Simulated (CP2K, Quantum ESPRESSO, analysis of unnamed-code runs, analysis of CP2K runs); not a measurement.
# Levels of Si_i (6-fold void) in SiO2 (P3_121), rung by rung (CP2K), part 2 of 3

Question: at which Fermi levels does Si_i (6-fold void) in SiO2 (P3_121) change its charge, and how much of the answer depends on the basis and the functional? The model is a cell of 72 host atoms with 1 Si put in.

CP2K 2026.2; CP2K Gaussian and plane waves DFT, PBEsol, SR-DZVP basis, GTH potentials; charged supercells in a uniform background, point-charge correction with alignment at far sites; the defect is named by its starting site, which the atom put in leaves on relaxing, at some charges or all; energies and band edges count from a defect-free reference that was run again at each level.

So far. Step 2 (Band edges): The gap at this level is 6.62 eV. The plane-wave run of the sampling test gives 5.89 eV with the same functional, on its own k-points and positions; whether basis, potentials, k-points or positions make the difference was not traced.

### Step 3. Relaxing each charge state (continued)

Level of this step: CP2K Gaussian and plane waves DFT, PBEsol, SR-DZVP basis, GTH potentials; relaxation of all atoms of a defect supercell at fixed charge in a uniform background (CP2K).

Step by step:

| step | energy less that of the first step (eV) |
| --- | --- |
| 0 | 0.0000 |
| 1 | -0.9715 |
| 2 | -1.1934 |
| 3 | -1.3391 |
| 4 | -1.4006 |
| 5 | -1.4418 |
| 6 | -1.4626 |
| 7 | -1.4782 |
| 8 | -1.4901 |
| 9 | -1.4965 |
| 10 | -1.5011 |
| 11 | -1.5033 |
| 12 | -1.5048 |
| 13 | -1.5056 |
| 14 | -1.5068 |

The atoms that moved most (Å, the mean shift of all atoms taken out):

| atom | dx | dy | dz | length |
| --- | --- | --- | --- | --- |
| Si73 | -0.074 | 0.193 | -0.208 | 0.293 |
| O49 | 0.248 | -0.035 | -0.084 | 0.264 |
| O16 | -0.123 | 0.008 | 0.219 | 0.251 |
| O36 | -0.049 | -0.167 | 0.127 | 0.216 |
| Si4 | -0.062 | -0.070 | 0.189 | 0.211 |
| Si1 | -0.183 | -0.042 | -0.076 | 0.202 |
| O61 | 0.007 | 0.140 | -0.134 | 0.193 |
| O13 | -0.139 | -0.127 | -0.039 | 0.192 |

Neighbours of Si73 at the end:

| atom | distance (Å) |
| --- | --- |
| O36 | 1.933 |
| O12 | 1.957 |
| Si5 | 2.497 |
| O10 | 2.561 |
| Si37 | 2.565 |
| O49 | 2.598 |
| O61 | 2.694 |
| O16 | 2.710 |

Energies on the run's own zero. States near gap, by row:

| spin | k | band | energy (eV) | filled by count |
| --- | --- | --- | --- | --- |
| up | 0 | 190 | 1.747 | 1 |
| up | 0 | 191 | 1.776 | 1 |
| up | 0 | 192 | 1.806 | 1 |
| up | 0 | 193 | 2.679 | 1 |
| up | 0 | 194 | 4.761 | 1 |
| up | 0 | 195 | 7.466 | 0 |
| up | 0 | 196 | 8.022 | 0 |
| up | 0 | 197 | 8.394 | 0 |
| up | 0 | 198 | 9.155 | 0 |
| down | 0 | 189 | 1.698 | 1 |
| down | 0 | 190 | 1.749 | 1 |
| down | 0 | 191 | 1.779 | 1 |
| down | 0 | 192 | 1.814 | 1 |
| down | 0 | 193 | 3.012 | 1 |
| down | 0 | 194 | 5.568 | 0 |
| down | 0 | 195 | 7.687 | 0 |
| down | 0 | 196 | 8.135 | 0 |
| down | 0 | 197 | 8.442 | 0 |

Spin density in the ac plane at fractional y = 0.174, through the centre, with atoms of O and Si within 0.45 Å of it.

Ten even steps from '0' (-0.01 e/Å³) to '9' (0.15 e/Å³), each cell a mean:
```
0000000000011110000000000000
0000000000000011100000000000
0000000000000132100000000000
0000000000000012100000000000
0000000000000011100000000000
0000000000000000000000000000
0000000000000000000000000000
0000000000000000000000000000
0000000000000000000000000000
0000000000000000000000000000
0000000000000000000000000000
0000000000000000000000000000
0000000000000000000000000000
0000000000000000000000000000
0000000000000000000000000000
0000000000000000000000000000
0000000000000000000000000000
0000000000000000000000000000
0000000011100000000000000000
0000001234410000000000000000
0111311379720010021110000000
0111411379411331133000000000
0100100234114652101000000000
0000000011014542100000000000
```
Columns run along a (9.8 Å), rows up along c (10.9 Å). Atoms in or near the plane, at fractional coordinates: O at (0.04, 0.39), O at (0.12, 0.11), O at (0.04, 0.88), O at (0.13, 0.61), O at (0.53, 0.39), O at (0.66, 0.11), O at (0.54, 0.87), O at (0.64, 0.61), Si at (0.40, 0.09).

Valence density in the ac plane at fractional y = 0.174, through the centre, with atoms of O and Si within 0.45 Å of it. It is the smooth field of the valence electrons, not physical close to the nuclei.

Ten steps, logarithmic in the rise over the least value, from '0' (0.0 e/Å³) to '9' (5.3 e/Å³), each cell a mean:
```
4444333454333334433333321113
7764323454333467643233332235
9985212334334689852123333357
8874211244434688742113443456
5542101355544455421123555444
2111011345543222110123455432
0112222234332101122222333211
1246643211110012466432111100
1479974210000014799742100000
2479974210000024799742000000
1357753210000013577532100000
2344433221100123444432210001
4544322232212355543333321123
7875322333334688743233433346
9985312334335799852123343357
7874212345434677631112444346
4432112455543344310013455434
1110012344432111000012454432
0112212233322100122222233211
1345532233333212356542111100
2578853344444333589863100000
2589863344323443689963100001
2467653334334443467642100001
2345443344444433344432110001
```
Columns run along a (9.8 Å), rows up along c (10.9 Å). Atoms in or near the plane, at fractional coordinates: O at (0.04, 0.39), O at (0.12, 0.11), O at (0.04, 0.88), O at (0.13, 0.61), O at (0.53, 0.39), O at (0.66, 0.11), O at (0.54, 0.87), O at (0.64, 0.61), Si at (0.40, 0.09).

The states that were run, at the zone centre alone, on 1 thread of Arm Neoverse V1, shared host:

| charge | moment (μB) | outcome | structures computed | largest displacement of a host atom from its site (Å) | lowest empty less highest filled level (eV) |
| --- | --- | --- | --- | --- | --- |
| +3 | 1 | not converged | - | - | - |
| 0 | 0 | converged | 24 | 0.38 | 3.04 |
| +1 | 1 | converged | 15 | 0.29 | 0.81 |
| +2 | 0 | converged | 49 | 0.49 | 3.81 |
| +4 | 0 | converged | 33 | 0.63 | 3.91 |

Against the host's sites the lattice moves most at charge +4 (0.63 Å); the smallest move among the states is 0.29 Å.

At charge +2 the atom put in ends 1.50 Å from where it was put, so the defect's name tells the start alone.

### Step 4. Corrections and levels

A charged cell interacts with its images and the background. The point-charge term, screened by the static dielectric constant, takes that out, and the potential far from the defect is aligned with the host's. Chemical potentials: O (O2 molecule) and Si (diamond), run alike.

By state, in eV; the first energy still holds the atoms taken out or put in:

| charge | moment (μB) | energy over the host, electrons at the valence top | point-charge term | potential shift at far sites | its spread | correction |
| --- | --- | --- | --- | --- | --- | --- |
| 0 | 0 | -101.544 | 0.000 | - | - | 0.000 |
| +1 | 1 | -104.962 | 0.449 | 0.170 | 0.100 | 0.618 |
| +2 | 0 | -109.559 | 1.794 | 0.046 | 0.140 | 1.887 |
| +4 | 0 | -114.588 | 7.176 | -0.042 | 0.161 | 7.008 |

Potentials at atomic sites for charge +1, some of the atoms; distances and the model charge refer to the site on which the defect was built:

| atom | distance from that site (Å) | potential less the host's (eV) | point-charge model (eV) |
| --- | --- | --- | --- |
| O12 | 1.920 | -1.354 | -0.751 |
| Si4 | 2.679 | -0.277 | -0.311 |
| O43 | 3.341 | -0.015 | -0.095 |
| O9 | 3.961 | 0.130 | 0.005 |
| O52 | 4.707 | 0.390 | 0.093 |
| O15 | 4.995 | 0.401 | 0.116 |
| Si3 | 5.240 | 0.504 | 0.131 |
| Si20 | 5.469 | 0.359 | 0.155 |
| O67 | 5.818 | 0.281 | 0.172 |
| O17 | 6.131 | 0.463 | 0.217 |
| Si56 | 7.195 | 0.436 | 0.251 |

Over the charge states the far sites scatter by a standard deviation of up to 0.16 eV about the model, a measure of how poorly the alignment is known.

Limit set by the element alone; other compounds of these elements are not counted. Chemical potentials from the elements' reference states: O 0.00 eV, Si -8.13 eV. Formation energy by charge state (O-rich; gap 6.62 eV):

| charge | at valence top (eV) | at conduction bottom (eV) | correction included (eV) |
| --- | --- | --- | --- |
| +4 | 7.43 | 33.92 | 7.01 |
| +2 | 7.34 | 20.59 | 1.89 |
| +1 | 10.67 | 17.29 | 0.62 |
| 0 | 13.47 | 13.47 | 0.00 |

```csv
Fermi level (eV),lowest formation energy (eV)
0.00,7.34
0.60,8.54
1.20,9.75
1.80,10.95
2.41,12.15
3.01,13.36
3.62,13.47
4.22,13.47
4.82,13.47
5.42,13.47
6.02,13.47
6.62,13.47
```

Limit set by the element alone; other compounds of these elements are not counted. Chemical potentials from the elements' reference states: Si 0.00 eV, O -4.07 eV. Formation energy by charge state (Si-rich; gap 6.62 eV):

| charge | at valence top (eV) | at conduction bottom (eV) | correction included (eV) |
| --- | --- | --- | --- |
| +4 | -0.70 | 25.79 | 7.01 |
| +2 | -0.79 | 12.45 | 1.89 |
| +1 | 2.54 | 9.16 | 0.62 |
| 0 | 5.34 | 5.34 | 0.00 |

Fermi level (eV), lowest formation energy (eV) and a bar from the least value:
```
     0.00      -0.79 
     0.60       0.41 ######
     1.20       1.61 ############
     1.80       2.82 ##################
     2.41       4.02 ########################
     3.01       5.22 #############################
     3.62       5.34 ##############################
     4.22       5.34 ##############################
     4.82       5.34 ##############################
     5.42       5.34 ##############################
     6.02       5.34 ##############################
     6.62       5.34 ##############################
```

So at this level: (+4/+2) at -0.05 eV (2.51 without the correction), (+2/+1) at 3.33 eV (4.60 without the correction) and (+1/0) at 2.80 eV (3.42 without the correction), in a gap of 6.62 eV. (+4/+2) lies outside the gap, so the charge beyond is not the lowest at any Fermi level in the gap, within the error of the correction. Charge +3 was not obtained, so a level that spans it is only the mean of those that it hides. Charge +1 is not the lowest at any Fermi level, so the levels next to it are not crossed: the charge changes at (+2/0), 3.06 eV. At the zone centre alone a defect band is sampled at one point, which in cells of this size can move these levels by tenths of an eV or more.

(Part 2 of 3 ends here.)

[Logs are printed without paths, hosts, clocks, repeated set-up lines and the standing remarks that a program may print on its own settings, such as how far it seeks lower states.]

[Hosts, paths, dates, database ids (printed as entryN), source tags and the programs' standing remarks are cut or masked in the printed files.]

[For some hosts the program warned that the k-mesh of the response run may be too coarse for force constants and the static dielectric constant; such warnings are not shown here.]

[Charge tables in the logs are Mulliken or Hirshfeld populations, whose sizes and signs can differ; where basis functions stand at a vacancy, SIESTA counts their charge against the missing atom's valence.]

[In relaxation paths of CP2K, step 0 can be the structure after the first move, since the trajectory file begins there, and the last row can be the final structure solved once more.]

[This study's Quantum ESPRESSO runs used version 7.5.]
